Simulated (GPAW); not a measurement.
# CsGeCl3 (R3m): changed settings of a GW run in GPAW

Aim: change inputs of a GW run on CsGeCl3 (R3m) and see what moves.

Calculated with GPAW 26.7.0; LDA and many-body steps on it, plane waves.

## (1) Set-up

Symmetry: R3m, No. 160, trigonal system. The conventional cell has a = 7.694 Å, b = 7.694 Å, c = 9.535 Å, α = 90.00°, β = 90.00°, γ = 120.00°. Nearest to Cs lie 12 Cl at 3.86 to 3.90 Å. Nearest to Ge lie 3 Cl at 2.37 Å. Nearest to Cl lie 2 Ge at 2.37 to 3.10 Å and 4 Cs at 3.86 to 3.90 Å. Farther neighbours and most contacts between anions are not listed.

Coordinates:

```cif
data_structure
_symmetry_space_group_name_H-M 'P 1'
_symmetry_Int_Tables_number 1
_cell_length_a 5.4619
_cell_length_b 5.4619
_cell_length_c 5.4619
_cell_angle_alpha 89.546
_cell_angle_beta 89.546
_cell_angle_gamma 89.546
_cell_volume 162.93
loop_
_atom_site_label
_atom_site_type_symbol
_atom_site_fract_x
_atom_site_fract_y
_atom_site_fract_z
_atom_site_occupancy
Cs1 Cs 0.99840 0.99840 0.99840 1
Ge2 Ge 0.51553 0.51553 0.51553 1
Cl3 Cl 0.49671 0.49671 0.94864 1
Cl4 Cl 0.49671 0.94864 0.49671 1
Cl5 Cl 0.94864 0.49671 0.49671 1
```

The cell and positions are those that the Materials Project relaxed with its own functionals (PBE, PBE+U or r2SCAN), kept fixed. Spin-orbit coupling is left out unless a step names it.

## (2) Base

This step: GPAW 26.7.0; G0W0 on LDA, plane waves, PAW.

G0W0 replaces the xc potential by the self-energy, built once from these orbitals. Only a window of levels is corrected, while the sums run over the empty bands that the input names.

The input, run.py:

```python
import json
import numpy as np
from gpaw.mpi import world
from gpaw.response.g0w0 import G0W0

gw = G0W0('full.gpw',
    filename='gw',
    kpts=[0, 12],
    bands=(15, 19),
    ecut=65,
    nbands=193,
    integrate_gamma='WS',
    ppa=True)
gw.calculate()
res = {mode: {k: v for k, v in r.items() if k != 'sigma_eskwn'}
       for mode, r in gw.all_results.items()}

if world.rank == 0:
    with open('result.json', 'w') as f:
        json.dump(res, f, default=lambda x: x.tolist())
```

On the command line:

```
> mpirun -n 4 gpaw python run.py
```

Numbers of over 12 decimals in the logs are rounded to 6 here.

Log:

```text
Using integrator: PointIntegrator
FrequencyGridDescriptor(from 0.000+0.000j to 0.000+27.211j eV, 2 points)
Nonperiodic BCs:  [False False False]
Using integrator: PointIntegrator
FrequencyGridDescriptor(from 0.000+0.000j to 0.000+27.211j eV, 2 points)
Nonperiodic BCs:  [False False False]
  ___  _ _ _
 |   || | | |
 | | || | | |
 |__ ||_____|
 |___|

BZ k-points: Symmetries present (total): 6

  [... matrices ...]
64 k-points: 4 x 4 x 4 Monkhorst-Pack grid + [1/8,1/8,1/8]
13 k-points in the irreducible part of the Brillouin zone
       k-points in crystal coordinates                weights
   0:     0.00000000    0.00000000    0.00000000          1/64
   1:     0.25000000    0.00000000   -0.25000000          6/64
   2:     0.25000000    0.00000000    0.00000000          6/64
   3:     0.25000000    0.25000000   -0.25000000          6/64
   4:     0.25000000    0.25000000    0.00000000          6/64
   5:     0.25000000    0.25000000    0.25000000          2/64
   6:     0.50000000    0.00000000    0.00000000          3/64
   7:     0.50000000    0.25000000   -0.25000000          6/64
   8:     0.50000000    0.25000000    0.00000000         12/64
   9:     0.50000000    0.25000000    0.25000000          6/64
          ...
  12:     0.50000000    0.50000000    0.50000000          1/64

Distributing spins, k-points and bands (1 x 2 x 4) over 4 processes
Number of blocks: 1

Quasi particle states:
k-points (IBZ indices): [0, 12]
Band range: (15, 19)
  [... matrices ...]
Computational parameters:
Plane wave cut-off: 65 eV
Number of bands: 193
Coulomb cutoff: None
Broadening: 0.1 eV

fxc modes: GW
Kernel: RPA
Using Godby-Needs plasmon-pole approximation:
  Fitting energy: i*E0, E0 = 1.000 Hartree
Summing all q:

Calculating screened Coulomb potential
No Coulomb truncation
FrequencyGridDescriptor(from 0.000+0.000j to 0.000+27.211j eV, 2 points)
Removing empty qpoint cache files...

Calculating chi0 body with:
    Ground state adapter containing:
    Number of spins: 1
    Number of kpoints: 64
    Number of irreducible kpoints: 13
    Number of completely occupied states: 17
    Number of partially occupied states: 17
    Occupied states memory: 5.105759 M / cpu

    Linear response parametrization:
    q_c: [0.0, 0.0, 0.0]
    Number of frequency points: 2
    Planewave cutoff: 65.0
    Number of bands: 193
    Number of planewaves: 179
    Broadening (eta): 1e-06
    comm.size: 4
    kncomm.size: 4
    blockcomm.size: 1

    Memory estimate of potentially large arrays:
        chi0_wGG: 0.977814 M / cpu
Integrating chi0 body.

Symmetries of q_c:
    Direct symmetries (Uq -> q): 6
    Indirect symmetries (TUq -> q): 6
In total 12 allowed symmetries.

  [... matrices ...]
13 groups of equivalent kpoints. 79.6875% reduction.

Integral kind: response function
Integrating chi0 head and wings.

Symmetries of q_c:
    Direct symmetries (Uq -> q): 6
    Indirect symmetries (TUq -> q): 6
In total 12 allowed symmetries.

  [... matrices ...]
13 groups of equivalent kpoints. 79.6875% reduction.

Integral kind: response function wings

Calculating chi0 body with:
    Ground state adapter containing:
    Number of spins: 1
    Number of kpoints: 64
    Number of irreducible kpoints: 13
    Number of completely occupied states: 17
    Number of partially occupied states: 17
    Occupied states memory: 5.105759 M / cpu

[... the further q-points ...]

Results:
f:      Occupation numbers
eps:     KS-eigenvalues [eV]
vxc:     KS vxc [eV]
exx:     Exact exchange [eV]
sigma:   Self-energies [eV]
dsigma:  Self-energy derivatives
Z:       Renormalization factors
qp:      QP-energies [eV]

k-point 0 (0): (0.000, 0.000, 0.000)                GW
band       f     eps     vxc     exx   sigma  dsigma       Z      qp
                                                                   GW
  15   1.000   0.082 -16.620 -20.746   2.946  -0.274   0.785  -0.843
  16   1.000   0.276 -16.384 -20.130   2.707  -0.274   0.785  -0.540
  17   0.000   5.796  -8.582  -4.215  -3.225  -0.174   0.852   6.768
  18   0.000   6.668  -7.933  -3.595  -3.139  -0.170   0.855   7.692

k-point 1 (12): (0.500, 0.500, 0.500)                GW
band       f     eps     vxc     exx   sigma  dsigma       Z      qp
                                                                   GW
  15   1.000   0.420 -16.842 -21.028   2.995  -0.275   0.784  -0.514
  16   1.000   2.598 -16.909 -18.291   1.147  -0.248   0.801   2.410
  17   0.000   4.546 -13.256  -8.789  -2.943  -0.220   0.820   5.795
  18   0.000   4.547 -12.302  -7.923  -2.994  -0.221   0.819   5.681
```

It took 79 s on 4 MPI ranks of AMD EPYC 9R45, shared host; peak memory 1.8 GiB; 5.2 min of CPU time.

This step gave:

- G0W0 gap on the points computed: 3.272 eV
- least direct G0W0 gap on the computed points: 3.272 eV
- Z at the valence top: 0.8013
- Z at the conduction bottom: 0.8189
- starting gap on the mesh: 1.948 eV
- k of the valence top: 0.5, 0.5, 0.5
- k of the conduction bottom: 0.5, 0.5, 0.5

The gap on the mesh goes from 1.95 eV to 3.27 eV, a correction of +1.32 eV.

## (3) Fewer bands

Edit run.py of step 2 so:

```diff
@@ -10,3 +10,3 @@
     ecut=65,
-    nbands=193,
+    nbands=27,
     integrate_gamma='WS',
```

On the command line:

```
> mpirun -n 4 gpaw python run.py
```

Log:

```text
Using integrator: PointIntegrator
FrequencyGridDescriptor(from 0.000+0.000j to 0.000+27.211j eV, 2 points)
Nonperiodic BCs:  [False False False]
Using integrator: PointIntegrator
FrequencyGridDescriptor(from 0.000+0.000j to 0.000+27.211j eV, 2 points)
Nonperiodic BCs:  [False False False]
  ___  _ _ _
 |   || | | |
 | | || | | |
 |__ ||_____|
 |___|

BZ k-points: Symmetries present (total): 6

  [... matrices ...]
64 k-points: 4 x 4 x 4 Monkhorst-Pack grid + [1/8,1/8,1/8]
13 k-points in the irreducible part of the Brillouin zone
       k-points in crystal coordinates                weights
   0:     0.00000000    0.00000000    0.00000000          1/64
   1:     0.25000000    0.00000000   -0.25000000          6/64
   2:     0.25000000    0.00000000    0.00000000          6/64
[...]
9:     0.50000000    0.25000000    0.25000000          6/64
          ...
  12:     0.50000000    0.50000000    0.50000000          1/64

Distributing spins, k-points and bands (1 x 2 x 4) over 4 processes
Number of blocks: 1

Quasi particle states:
k-points (IBZ indices): [0, 12]
Band range: (15, 19)
  [... matrices ...]
Computational parameters:
Plane wave cut-off: 65 eV
Number of bands: 27
Coulomb cutoff: None
Broadening: 0.1 eV

fxc modes: GW
Kernel: RPA
Using Godby-Needs plasmon-pole approximation:
  Fitting energy: i*E0, E0 = 1.000 Hartree
Summing all q:

Calculating screened Coulomb potential
No Coulomb truncation
FrequencyGridDescriptor(from 0.000+0.000j to 0.000+27.211j eV, 2 points)
Removing empty qpoint cache files...

Calculating chi0 body with:
    Ground state adapter containing:
    Number of spins: 1
    Number of kpoints: 64
    Number of irreducible kpoints: 13
    Number of completely occupied states: 17
    Number of partially occupied states: 17
[...]
q_c: [0.0, 0.0, 0.0]
    Number of frequency points: 2
    Planewave cutoff: 65.0
    Number of bands: 27
    Number of planewaves: 179
    Broadening (eta): 1e-06
    comm.size: 4
    kncomm.size: 4
    blockcomm.size: 1

    Memory estimate of potentially large arrays:
        chi0_wGG: 0.977814 M / cpu
Integrating chi0 body.

Symmetries of q_c:
    Direct symmetries (Uq -> q): 6
    Indirect symmetries (TUq -> q): 6
In total 12 allowed symmetries.

  [... matrices ...]
13 groups of equivalent kpoints. 79.6875% reduction.

Integral kind: response function
Integrating chi0 head and wings.

Symmetries of q_c:
    Direct symmetries (Uq -> q): 6
    Indirect symmetries (TUq -> q): 6
In total 12 allowed symmetries.

  [... matrices ...]
13 groups of equivalent kpoints. 79.6875% reduction.

Integral kind: response function wings

Calculating chi0 body with:
    Ground state adapter containing:
    Number of spins: 1
    Number of kpoints: 64
    Number of irreducible kpoints: 13
    Number of completely occupied states: 17
    Number of partially occupied states: 17
    Occupied states memory: 5.105759 M / cpu

[... the further q-points ...]

Results:
f:      Occupation numbers
eps:     KS-eigenvalues [eV]
vxc:     KS vxc [eV]
exx:     Exact exchange [eV]
sigma:   Self-energies [eV]
dsigma:  Self-energy derivatives
Z:       Renormalization factors
qp:      QP-energies [eV]

k-point 0 (0): (0.000, 0.000, 0.000)                GW
band       f     eps     vxc     exx   sigma  dsigma       Z      qp
                                                                   GW
  15   1.000   0.082 -16.620 -20.746   3.594  -0.291   0.775  -0.329
  16   1.000   0.276 -16.384 -20.130   3.404  -0.292   0.774   0.011
  17   0.000   5.796  -8.582  -4.215  -1.812  -0.152   0.868   8.013
[...]
k-point 1 (12): (0.500, 0.500, 0.500)                GW
band       f     eps     vxc     exx   sigma  dsigma       Z      qp
                                                                   GW
[...]
17   0.000   4.546 -13.256  -8.789  -1.513  -0.206   0.829   6.996
  18   0.000   4.547 -12.302  -7.923  -1.541  -0.209   0.827   6.895
```

The job ended after 12 s (4 MPI ranks; peak memory 1.8 GiB).

This step gave:

```yaml
g0w0_gap_on_the_points_computed: 3.765 eV
least_direct_g0w0_gap_on_the_computed_points: 3.765 eV
z_at_the_valence_top: 0.8029
z_at_the_conduction_bottom: 0.8274
starting_gap_on_the_mesh: 1.948 eV
k_of_the_valence_top: 0.5, 0.5, 0.5
k_of_the_conduction_bottom: 0.5, 0.5, 0.5
```

## (4) Fit frequency of the plasmon pole

Edit run.py of step 3 so:

```diff
@@ -10,5 +10,6 @@
     ecut=65,
-    nbands=27,
+    nbands=193,
     integrate_gamma='WS',
-    ppa=True)
+    ppa=True,
+    E0=50.0)
 gw.calculate()
```

On the command line:

```
> mpirun -n 4 gpaw python run.py
```

Log:

```text
Using integrator: PointIntegrator
FrequencyGridDescriptor(from 0.000+0.000j to 0.000+50.000j eV, 2 points)
Nonperiodic BCs:  [False False False]
Using integrator: PointIntegrator
FrequencyGridDescriptor(from 0.000+0.000j to 0.000+50.000j eV, 2 points)
Nonperiodic BCs:  [False False False]
  ___  _ _ _
 |   || | | |
 | | || | | |
 |__ ||_____|
 |___|

BZ k-points: Symmetries present (total): 6

  [... matrices ...]
64 k-points: 4 x 4 x 4 Monkhorst-Pack grid + [1/8,1/8,1/8]
13 k-points in the irreducible part of the Brillouin zone
[...]
GW
  15   1.000   0.082 -16.620 -20.746   2.919  -0.258   0.795  -0.877
  16   1.000   0.276 -16.384 -20.130   2.677  -0.259   0.794  -0.574
  17   0.000   5.796  -8.582  -4.215  -3.255  -0.165   0.858   6.749
[...]
k-point 1 (12): (0.500, 0.500, 0.500)                GW
band       f     eps     vxc     exx   sigma  dsigma       Z      qp
                                                                   GW
[...]
17   0.000   4.546 -13.256  -8.789  -2.982  -0.210   0.827   5.774
  18   0.000   4.547 -12.302  -7.923  -3.037  -0.211   0.826   5.655
```

Run time: 78 s. Hardware: 4 MPI ranks; peak memory 1.8 GiB; 5.2 min of CPU time.

This step gave:

| Property | Result |
| --- | --- |
| G0W0 gap on the points computed | 3.278 eV |
| least direct G0W0 gap on the computed points | 3.278 eV |
| starting gap on the mesh | 1.948 eV |
| k of the valence top | 0.5, 0.5, 0.5 |
| k of the conduction bottom | 0.5, 0.5, 0.5 |

Against G0W0 in GPAW (4×4×4 mesh, 193 bands, screening to 65 eV, Godby-Needs plasmon pole), the gap moves by +0.006 eV.

## (5) Treatment of q = 0

Edit run.py of step 4 so:

```diff
@@ -11,5 +11,4 @@
     nbands=193,
-    integrate_gamma='WS',
-    ppa=True,
-    E0=50.0)
+    integrate_gamma='1BZ',
+    ppa=True)
 gw.calculate()
```

On the command line:

```
> mpirun -n 4 gpaw python run.py
```

Log:

```text
Using integrator: PointIntegrator
FrequencyGridDescriptor(from 0.000+0.000j to 0.000+27.211j eV, 2 points)
Nonperiodic BCs:  [False False False]
Using integrator: PointIntegrator
FrequencyGridDescriptor(from 0.000+0.000j to 0.000+27.211j eV, 2 points)
Nonperiodic BCs:  [False False False]
  ___  _ _ _
 |   || | | |
 | | || | | |
 |__ ||_____|
 |___|

BZ k-points: Symmetries present (total): 6

  [... matrices ...]
64 k-points: 4 x 4 x 4 Monkhorst-Pack grid + [1/8,1/8,1/8]
13 k-points in the irreducible part of the Brillouin zone
[...]
GW
  15   1.000   0.082 -16.620 -20.746   2.962  -0.276   0.784  -0.830
  16   1.000   0.276 -16.384 -20.130   2.712  -0.275   0.784  -0.535
  17   0.000   5.796  -8.582  -4.215  -3.237  -0.175   0.851   6.757
[...]
k-point 1 (12): (0.500, 0.500, 0.500)                GW
band       f     eps     vxc     exx   sigma  dsigma       Z      qp
                                                                   GW
[...]
17   0.000   4.546 -13.256  -8.789  -2.948  -0.221   0.819   5.791
  18   0.000   4.547 -12.302  -7.923  -3.003  -0.222   0.818   5.673
```

It took 3.7 min on 4 MPI ranks; peak memory 1.7 GiB.

Numbers from this step:

| Quantity | Value |
| --- | --- |
| G0W0 gap on the points computed | 3.262 eV |
| least direct G0W0 gap on the computed points | 3.262 eV |
| starting gap on the mesh | 1.948 eV |
| k of the valence top | 0.5, 0.5, 0.5 |
| k of the conduction bottom | 0.5, 0.5, 0.5 |

Against G0W0 in GPAW (4×4×4 mesh, 193 bands, screening to 65 eV, Godby-Needs plasmon pole), the gap moves by −0.010 eV.

## (6) Unknown treatment of q = 0

Edit run.py of step 5 so:

```diff
@@ -11,3 +11,3 @@
     nbands=193,
-    integrate_gamma='1BZ',
+    integrate_gamma='analytic',
     ppa=True)
```

On the command line:

```
> mpirun -n 4 gpaw python run.py
```

Log:

```text

--- the script ended with ---
KeyError: 'analytic'
```

Wall time 11 s (4 MPI ranks); peak memory 0.51 GiB.

The run stopped with an error after 11 s.

The fault put into this input: unknown treatment of q = 0.

## (7) No empty band in the sums

Edit run.py of step 6 so:

```diff
@@ -10,4 +10,4 @@
     ecut=65,
-    nbands=193,
-    integrate_gamma='analytic',
+    nbands=17,
+    integrate_gamma='WS',
     ppa=True)
```

On the command line:

```
> mpirun -n 4 gpaw python run.py
```

Log:

```text
Using integrator: PointIntegrator
FrequencyGridDescriptor(from 0.000+0.000j to 0.000+27.211j eV, 2 points)
Nonperiodic BCs:  [False False False]
Using integrator: PointIntegrator
FrequencyGridDescriptor(from 0.000+0.000j to 0.000+27.211j eV, 2 points)
Nonperiodic BCs:  [False False False]
  ___  _ _ _
 |   || | | |
 | | || | | |
 |__ ||_____|
 |___|

BZ k-points: Symmetries present (total): 6

  [... matrices ...]
64 k-points: 4 x 4 x 4 Monkhorst-Pack grid + [1/8,1/8,1/8]
13 k-points in the irreducible part of the Brillouin zone
       k-points in crystal coordinates                weights
   0:     0.00000000    0.00000000    0.00000000          1/64
   1:     0.25000000    0.00000000   -0.25000000          6/64
   2:     0.25000000    0.00000000    0.00000000          6/64
[...]
9:     0.50000000    0.25000000    0.25000000          6/64
          ...
  12:     0.50000000    0.50000000    0.50000000          1/64

Distributing spins, k-points and bands (1 x 2 x 4) over 4 processes
Number of blocks: 1

Quasi particle states:
k-points (IBZ indices): [0, 12]
Band range: (15, 19)
  [... matrices ...]
Computational parameters:
Plane wave cut-off: 65 eV
Number of bands: 17
Coulomb cutoff: None
Broadening: 0.1 eV

fxc modes: GW
Kernel: RPA
Using Godby-Needs plasmon-pole approximation:
  Fitting energy: i*E0, E0 = 1.000 Hartree
Summing all q:

Calculating screened Coulomb potential
No Coulomb truncation
FrequencyGridDescriptor(from 0.000+0.000j to 0.000+27.211j eV, 2 points)
Removing empty qpoint cache files...

Calculating chi0 body with:
    Ground state adapter containing:
    Number of spins: 1
    Number of kpoints: 64
    Number of irreducible kpoints: 13
    Number of completely occupied states: 17
    Number of partially occupied states: 17
[...]
q_c: [0.0, 0.0, 0.0]
    Number of frequency points: 2
    Planewave cutoff: 65.0
    Number of bands: 17
    Number of planewaves: 179
    Broadening (eta): 1e-06
    comm.size: 4
    kncomm.size: 4
    blockcomm.size: 1

    Memory estimate of potentially large arrays:
        chi0_wGG: 0.977814 M / cpu
Integrating chi0 body.

Symmetries of q_c:
    Direct symmetries (Uq -> q): 6
    Indirect symmetries (TUq -> q): 6
In total 12 allowed symmetries.

  [... matrices ...]
13 groups of equivalent kpoints. 79.6875% reduction.

Integral kind: response function
Integrating chi0 head and wings.

Symmetries of q_c:
    Direct symmetries (Uq -> q): 6
    Indirect symmetries (TUq -> q): 6
In total 12 allowed symmetries.

  [... matrices ...]
13 groups of equivalent kpoints. 79.6875% reduction.

Integral kind: response function wings

Calculating chi0 body with:
    Ground state adapter containing:
    Number of spins: 1
    Number of kpoints: 64
    Number of irreducible kpoints: 13
    Number of completely occupied states: 17
    Number of partially occupied states: 17
    Occupied states memory: 5.105759 M / cpu

[... the further q-points ...]

Results:
f:      Occupation numbers
eps:     KS-eigenvalues [eV]
vxc:     KS vxc [eV]
exx:     Exact exchange [eV]
sigma:   Self-energies [eV]
dsigma:  Self-energy derivatives
Z:       Renormalization factors
qp:      QP-energies [eV]

k-point 0 (0): (0.000, 0.000, 0.000)                GW
band       f     eps     vxc     exx   sigma  dsigma       Z      qp
                                                                   GW
  15   1.000   0.082 -16.620 -20.746     nan     nan     nan     nan
  16   1.000   0.276 -16.384 -20.130     nan     nan     nan     nan
  17   0.000   5.796  -8.582  -4.215     nan     nan     nan     nan
[...]
k-point 1 (12): (0.500, 0.500, 0.500)                GW
band       f     eps     vxc     exx   sigma  dsigma       Z      qp
                                                                   GW
[...]
17   0.000   4.546 -13.256  -8.789     nan     nan     nan     nan
  18   0.000   4.547 -12.302  -7.923     nan     nan     nan     nan
```

Wall time 8.4 s (4 MPI ranks); peak memory 1.7 GiB.

The run ended normally, though the input holds a fault or crude settings.

The fault put into this input: no empty band in the sums.

## (8) Side by side

Times are wall times on 4 MPI ranks of AMD EPYC 9R45, shared host, good to a factor of about two.

```csv
run,mesh,bands,screening cutoff (eV),DFT gap (eV),gap on the mesh (eV),direct (eV),time
base,4×4×4,193,65,1.948,3.272,3.272,79 s
fewer bands,4×4×4,27,65,1.948,3.765,3.765,12 s
fit frequency of the plasmon pole,4×4×4,193,65,1.948,3.278,3.278,78 s
treatment of q = 0,4×4×4,193,65,1.948,3.262,3.262,3.7 min
```

## (9) Summary of results

| Quantity | Value |
| --- | --- |
| base | 3.272 eV |
| fewer bands | 3.765 eV |
| fit frequency of the plasmon pole | 3.278 eV |
| treatment of q = 0 | 3.262 eV |
| known limits | not at the basis limit; no spin-orbit coupling |

Fewer bands: +0.493 eV against base (keys changed: nbands). Fit frequency of the plasmon pole: +0.006 eV against base (keys changed: E0). Treatment of q = 0: −0.010 eV against base (keys changed: integrate_gamma). Bands and cutoff are finite, so the gap is not at the basis limit. The miss can reach some tenths of an eV and take either sign; the mesh is an error of its own. These stock PAW sets were not made for GW; the filled d or f shell of Ge lies in the frozen core, which bears on start and correction. In the G0W0 runs levels were corrected at 2 k points alone, so a gap called «on the mesh» is the least over those, and an edge elsewhere would be missed. The many-body steps are scalar-relativistic: spin-orbit coupling is not in them.

[Paths, hosts, dates, memory and timing lines, banners, echoed tables and standing remarks are left out of the program output.]

[Logs are printed without paths, hosts, clocks, repeated set-up lines and the standing remarks that a program may print on its own settings, such as how far it seeks lower states.]

[Runs of the session that timed out or met a known fault of the program may be left out.]

[Hosts, paths, dates, database ids (printed as entryN), source tags and the programs' standing remarks are cut or masked in the printed files.]
